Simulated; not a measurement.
## A failed many-body run on Sr2Nb2O7 (Cmc2_1)

Aim: the G0W0 gap of Sr2Nb2O7 (Cmc2_1). The first input has a fault.

Method: G0W0 on LDA, plane waves, PAW.

### Step 1. Set-up

It takes space group Cmc2_1 (No. 36, orthorhombic). The conventional cell has a = 3.933 Å, b = 26.726 Å, c = 5.683 Å, α = 90.00°, β = 90.00°, γ = 90.00°. Nearest to Sr lie 12 O at 2.54 to 2.98 Å. Nearest to Sr lie 7 O at 2.44 to 3.03 Å. Nb has 6 O at 1.83 to 2.23 Å nearest. Nearest to Nb lie 6 O at 1.84 to 2.19 Å. O has 2 Nb at 1.95 to 2.07 Å and 2 Sr at 2.54 Å nearest. Nearest to O lie 1 Nb at 1.83 Å and 3 Sr at 2.51 to 2.65 Å. Farther neighbours and most contacts between anions are not listed.

Geometry: measured cell, ions relaxed with LDA. The runs that relaxed it are not among those shown. The default PAW set here is soft_2. Its files were made with PBE.

### Step 2. First try

Contents of input.yaml:

```yaml
crystal:
  lattice:
    - [1.9665, -13.363, 0.0]
    - [1.9665, 13.363, 0.0]
    - [0.0, 0.0, 5.683]
  atoms:
    - { symbol: Sr, position: [0.5521877735, 0.4478122265, 0.5350979701] }
    - { symbol: Sr, position: [0.4478122265, 0.5521877735, 0.0350979701] }
    - { symbol: Sr, position: [0.2884570159, 0.7115429841, 0.4875494494] }
    - { symbol: Sr, position: [0.7115429841, 0.2884570159, 0.9875494494] }
    - { symbol: Nb, position: [0.1606484813, 0.8393515187, 0.5150898079] }
    - { symbol: Nb, position: [0.8393515187, 0.1606484813, 0.0150898079] }
    - { symbol: Nb, position: [0.9434264842, 0.0565735158, 0.5349215033] }
    - { symbol: Nb, position: [0.0565735158, 0.9434264842, 0.0349215033] }
    - { symbol: O, position: [0.0935471133, 0.9064528867, 0.3315407553] }
    - { symbol: O, position: [0.9064528867, 0.0935471133, 0.8315407553] }
    - { symbol: O, position: [0.2020724294, 0.7979275706, 0.2582045411] }
    - { symbol: O, position: [0.7979275706, 0.2020724294, 0.7582045411] }
    - { symbol: O, position: [0.5473132226, 0.4526867774, 0.0581390819] }
    - { symbol: O, position: [0.4526867774, 0.5473132226, 0.5581390819] }
    - { symbol: O, position: [0.9940311537, 0.0059688463, 0.2826369759] }
    - { symbol: O, position: [0.0059688463, 0.9940311537, 0.7826369759] }
    - { symbol: O, position: [0.8925161746, 0.1074838254, 0.3171551388] }
    - { symbol: O, position: [0.1074838254, 0.8925161746, 0.8171551388] }
    - { symbol: O, position: [0.3501854685, 0.6498145315, 0.0412420124] }
    - { symbol: O, position: [0.6498145315, 0.3501854685, 0.5412420124] }
    - { symbol: O, position: [0.7875113644, 0.2124886356, 0.234822764] }
    - { symbol: O, position: [0.2124886356, 0.7875113644, 0.734822764] }
kpoints:
  mp_grid: { grid: [4, 4, 2] }
hamiltonian:
  xc: lda
scf:
  occupations: { method: fixed }
gw:
  n_empty_bands: 4
  ecut_chi: 40
  qp_bands: [v4, c4]
  qp_kpoints: band_edges
  screening: { model: contour_deformation }
```

The run is started by

```bash
$ dft run input.yaml --threads 24 --pin off --max-ram 82944MiB --backend cuda --events-out ev --progress --plain --runs-dir out --devices 1 --max-vram 78GiB
```

Numbers of over 12 decimals in the logs are rounded to 6 here.

What it wrote:

```text
GPUs: using 1 of 1 available (devices: 1).
Engine: dft, aarch64-unknown-linux-gnu
Pseudopotentials: kind: paw
Pseudopotential: Sr, paw, valence charge 10, recommended cutoff 420 eV (normal), Sr.paw
Pseudopotential: Nb, paw, valence charge 13, recommended cutoff 420 eV (normal), Nb.paw
Pseudopotential: O, paw, valence charge 6, recommended cutoff 420 eV (normal), O.paw
Functional definition: SPW92
  exchange = slater_x
  correlation = pw_c
[...]
Crystal: 22 atoms, lattice volume = 298.680 Å³
Basis set: ecut = 420 eV, 5889 PW (Γ)
Bands: 110, of which v1, the nominal top of the filled ones, is band 88 counted from 1 (87 counted from 0)
Symmetry: 4 space group operations
Space group: Cmc21 (ITA 36), of the structure as read, at distance tolerance 6.7e-5 Å
k-points: 14 of 32
Non-local potential: Sr, projectors of the file, l = 0: 3, l = 1: 2, l = 2: 2
Non-local potential: Nb, projectors of the file, l = 0: 3, l = 1: 2, l = 2: 2, l = 3: 1
Non-local potential: O, projectors of the file, l = 0: 2, l = 1: 2, l = 2: 1
PAW form: soft (Blöchl's): semilocal exchange-correlation on the pseudo side does not see the compensation charge
PAW frozen core: Sr, regenerated for the run's functional, and the local potential with it (the file was generated under x = pbe(κ = 0.804, μ = 0.219515), c = pbe(β = 0.066725))
PAW frozen core: Nb, regenerated for the run's functional, and the local potential with it (the file was generated under x = pbe(κ = 0.804, μ = 0.219515), c = pbe(β = 0.066725))
PAW frozen core: O, regenerated for the run's functional, and the local potential with it (the file was generated under x = pbe(κ = 0.804, μ = 0.219515), c = pbe(β = 0.066725))
PAW one-centre angular grid: Sr, 110 points (default); XC on 64 Gauss nodes
PAW one-centre angular grid: Nb, 590 points (default); XC on 64 Gauss nodes
PAW one-centre angular grid: O, 110 points (default); XC on 64 Gauss nodes
Initial density: superposition of atomic densities (neutral atoms: chi_scale 0, normalization atom), corrected by the library's trained network
Initial wavefunctions: pseudopotential atomic-orbital guess
[...]
Functional: x = slater, c = lda
SCF iter   1: F=—  HF=-39353.000056 eV  |F-HF|=—  |Δ(HF+E_count)|=         —  Δρ=1.81e-2  dr2=1.01e0  ethr=1.77e-3  ⟨swp⟩=5.0  Hψ=6099  notcnv=0  defer=276
preconditioner: auto → Resta (q_TF=auto, 2.498 Å⁻¹)  ε∞=4.9  [insulator: Δε(μ)=2.431 eV  Ē_g=12.688 eV  n_scr=78 (ndim 8)  ℏωp=25.1 eV  f_vac=0.063  ε∞_Penn≈4.9]
SCF iter   2: F=—  HF=-39352.818269 eV  |F-HF|=—  |Δ(HF+E_count)|=   1.82e-1  Δρ=7.47e-3  dr2=1.34e-1  ethr=5.74e-4  ⟨swp⟩=2.1  Hψ=2437  notcnv=0  defer=274
SCF iter   3: F=—  HF=-39352.790860 eV  |F-HF|=—  |Δ(HF+E_count)|=   2.74e-2  Δρ=2.59e-3  dr2=1.88e-2  ethr=7.60e-5  ⟨swp⟩=2.0  Hψ=2201  notcnv=0  defer=280
SCF iter   4: F=—  HF=-39352.786490 eV  |F-HF|=—  |Δ(HF+E_count)|=   4.37e-3  Δρ=1.37e-3  dr2=5.20e-3  ethr=1.07e-5  ⟨swp⟩=2.8  Hψ=1965  notcnv=0  defer=280
SCF iter   5: F=—  HF=-39352.785456 eV  |F-HF|=—  |Δ(HF+E_count)|=   1.03e-3  Δρ=2.85e-4  dr2=2.65e-4  ethr=2.95e-6  ⟨swp⟩=2.0  Hψ=2200  notcnv=0  defer=280
SCF iter   6: F=—  HF=-39352.785454 eV  |F-HF|=—  |Δ(HF+E_count)|=   2.19e-6  Δρ=1.23e-4  dr2=6.75e-5  ethr=1.50e-7  ⟨swp⟩=2.1  Hψ=2417  notcnv=0  defer=271
[...]
SCF iter   9: F=—  HF=-39352.785446 eV  |F-HF|=—  |Δ(HF+E_count)|=   7.60e-8  Δρ=1.08e-5  dr2=4.02e-7  ethr=1.76e-9  ⟨swp⟩=2.0  Hψ=2021  notcnv=0  defer=239
SCF iter  10: F=—  HF=-39352.785446 eV  |F-HF|=—  |Δ(HF+E_count)|=   2.28e-8  Δρ=6.70e-6  dr2=1.41e-7  ethr=5.68e-11  ⟨swp⟩=15.4  Hψ=7922  notcnv=0
SCF iter  11: F=-39352.785446 eV  HF=-39352.785446 eV  |F-HF|=5.81e-9  |Δ(HF+E_count)|=   2.24e-9  Δρ=2.25e-6  dr2=1.81e-8  ethr=5.68e-11  ⟨swp⟩=2.0  Hψ=2828  notcnv=0
SCF 1 converged in 11 iterations: F = -39352.785446 eV  dr2 = 1.81e-8
[...]
NSCF: frozen V_eff on 14 k-points
[...]
SCF converged after 11 iterations
[...]
7    85      7.8714   -25.6446     3.1888   -20.7719  0.7497     6.0481     6.1875  root ?
     7    86      7.8714   -25.6446     3.1888   -20.7719  0.7497     6.0481     6.1875  root ?
     7    87      8.0333   -25.7319     3.3251   -20.8714  0.7404     6.3864     6.4979  root ?
     7    88      8.0333   -25.7319     3.3251   -20.8714  0.7404     6.3864     6.4979  root ?
     7    89     12.4450   -14.5022    -2.3721   -20.8310  0.8545    17.2703    16.4017  root ?
     7    90     12.4450   -14.5022    -2.3721   -20.8310  0.8545    17.2703    16.4017  root ?
     7    91     12.7458   -14.8157    -3.1062   -21.4243  0.7972    17.0797    16.2482  root ?
     7    92     12.7458   -14.8157    -3.1062   -21.4243  0.7972    17.0797    16.2482  root ?
     8    85      7.6448   -25.7113     3.1765   -20.8118  0.7506     5.7664     5.9218  root ?
     8    86      7.6609   -25.5767     3.1806   -20.6880  0.7492     5.8002     5.9527  root ?
     8    87      7.7361   -25.5491     3.1388   -20.5700  0.7542     5.7081     5.8958  root ?
     8    88      8.0713   -25.7177     3.2139   -20.7506  0.7504     6.1540     6.3180  root ?
     8    89     11.5699   -13.6801    -2.3078   -19.6452  0.8364    15.8670    15.2272  root ?
     8    90     11.6242   -13.8692    -2.7169   -20.0113  0.8073    15.6451    15.0494  root ?
[...]
13    88      7.6041   -25.4057     3.2157   -20.4805  0.7460     5.7317     5.8946  root ?
    13    89     11.0974   -13.9813    -2.3700   -19.8136  0.8161    15.0248    14.5598  root ?
    13    90     11.0974   -13.9813    -2.3700   -19.8136  0.8161    15.0248    14.5598  root ?
    13    91     11.7062   -13.9543    -2.3523   -19.9979  0.8402    16.1047    15.3975  root ?
    13    92     11.7062   -13.9543    -2.3523   -19.9979  0.8402    16.1047    15.3975  root ?
```

Run time: 8.8 s. Hardware: 1 × NVIDIA GB200 (shared by 2 runs) with 24 threads of Arm Neoverse V2, shared host; peak memory 1.5 GiB; 26 s of CPU time.

Q: What is the fault?

The run ended normally, though the input holds a fault or crude settings.

The fault: four empty bands in G0W0. The sums over empty states are cut off almost at the gap, so screening and correlation are far from complete.

It printed a gap of 7.80 eV, which is an artefact of the settings.

### Step 3. A better input

Now the one-shot GW correction: screening in the RPA, then the self-energy of the levels asked for.

input.yaml: that of step 2 with these lines changed.

```diff
@@ -35,4 +35,4 @@
 gw:
-  n_empty_bands: 4
-  ecut_chi: 40
+  n_empty_bands: 414
+  ecut_chi: 72
   qp_bands: [v4, c4]
```

What it wrote:

```text
GPUs: using 1 of 1 available (devices: 1).
[...]
Crystal: 22 atoms, lattice volume = 298.680 Å³
Basis set: ecut = 420 eV, 5889 PW (Γ)
Bands: 110, of which v1, the nominal top of the filled ones, is band 88 counted from 1 (87 counted from 0)
[... 1 set-up line as in the run before ...]
[...]
k-points: 14 of 32
[...]
SCF iter   1: F=—  HF=-39353.000056 eV  |F-HF|=—  |Δ(HF+E_count)|=         —  Δρ=1.81e-2  dr2=1.01e0  ethr=1.77e-3  ⟨swp⟩=5.0  Hψ=6099  notcnv=0  defer=276
[...]
SCF iter   6: F=—  HF=-39352.785454 eV  |F-HF|=—  |Δ(HF+E_count)|=   2.19e-6  Δρ=1.23e-4  dr2=6.75e-5  ethr=1.50e-7  ⟨swp⟩=2.1  Hψ=2417  notcnv=0  defer=271
[...]
SCF iter   9: F=—  HF=-39352.785446 eV  |F-HF|=—  |Δ(HF+E_count)|=   7.60e-8  Δρ=1.08e-5  dr2=4.02e-7  ethr=1.76e-9  ⟨swp⟩=2.0  Hψ=2021  notcnv=0  defer=239
[...]
NSCF: frozen V_eff on 14 k-points
[...]
SCF converged after 11 iterations
[...]
6    92     12.6719   -14.0741    -5.0000   -20.7575  0.7666    14.4111    14.3553  root
     7    85      7.8714   -25.6446     4.7375   -20.7719  0.7418     7.7358     7.7361  root
     7    86      7.8714   -25.6446     4.7375   -20.7719  0.7418     7.7358     7.7361  root
     7    87      8.0333   -25.7319     4.7636   -20.8714  0.7422     7.9363     7.9365  root
     7    88      8.0333   -25.7319     4.7636   -20.8714  0.7422     7.9363     7.9365  root
     7    89     12.4450   -14.5022    -4.6379   -20.8310  0.7730    14.1846    14.1359  root
     7    90     12.4450   -14.5022    -4.6379   -20.8310  0.7730    14.1846    14.1359  root
     7    91     12.7458   -14.8157    -4.9276   -21.4243  0.7596    14.4864    14.4268  root
[...]
13    89     11.0974   -13.9813    -4.2814   -19.8136  0.7836    12.6803    12.6483  root
    13    90     11.0974   -13.9813    -4.2814   -19.8136  0.7836    12.6803    12.6483  root
    13    91     11.7062   -13.9543    -4.4309   -19.9979  0.7804    13.3574    13.3189  root
    13    92     11.7062   -13.9543    -4.4309   -19.9979  0.7804    13.3574    13.3189  root
```

It took 45 s on 1 × NVIDIA GB200 (shared by 2 runs) with 24 threads; peak memory 2.7 GiB.

Numbers from this step:

```
bands summed                                 : 502
RPA ε∞ on this mesh (eigenvalues)            : 4.438, 4.908, 4.939
plane waves in the screening matrix          : 407
q-points in the mesh                         : 32
G0W0 gap on the mesh                         : 4.273 eV
k of the valence top                         : 0, -0.5, 0
k of the conduction bottom                   : 0, 0, 0
starting gap on the mesh                     : 2.652 eV
Z at the valence top                         : 0.7428
Z at the conduction bottom                   : 0.7904
least direct G0W0 gap on the computed points : 4.418 eV
```

The gap on the mesh goes from 2.65 eV to 4.27 eV, a correction of +1.62 eV. Between the two edge states, bare exchange in place of the xc potential would open the gap by 10.68 eV, and correlation takes back 9.05 eV.

### Step 4. Summary of results

```json
{
 "first try": "converged after 8.8 s",
 "better run": "G0W0 gap on the mesh 4.27 eV (4×4×2 mesh, 414 empty bands, screening to 72 eV)"
}
```

What this shows: The second run differs in: empty bands and screening cutoff (eV). Bands and cutoff are finite, so the gap is not at the basis limit. The miss can reach some tenths of an eV and take either sign; the mesh is an error of its own. The 4×4×2 mesh is coarse for this cell (its supercell is 11 Å along the shortest edge). The RPA ε∞ on it, from the LDA start, is 4.44, 4.91 and 4.94; such meshes misread the long-range screening, most where the gap is narrow. The many-body steps are scalar-relativistic: spin-orbit coupling is not in them.

[Paths, hosts, dates, memory and timing lines, banners, echoed tables and standing remarks are left out of the program output.]

[Logs are printed without paths, hosts, clocks, repeated set-up lines and the standing remarks that a program may print on its own settings, such as how far it seeks lower states.]

[Runs of the session that timed out or met a known fault of the program may be left out.]

[Cells called generated may have been cut or substituted from an entry of the Crystallography Open Database or the Materials Project.]

[Hosts, paths, dates, database ids (printed as entryN), source tags and the programs' standing remarks are cut or masked in the printed files.]
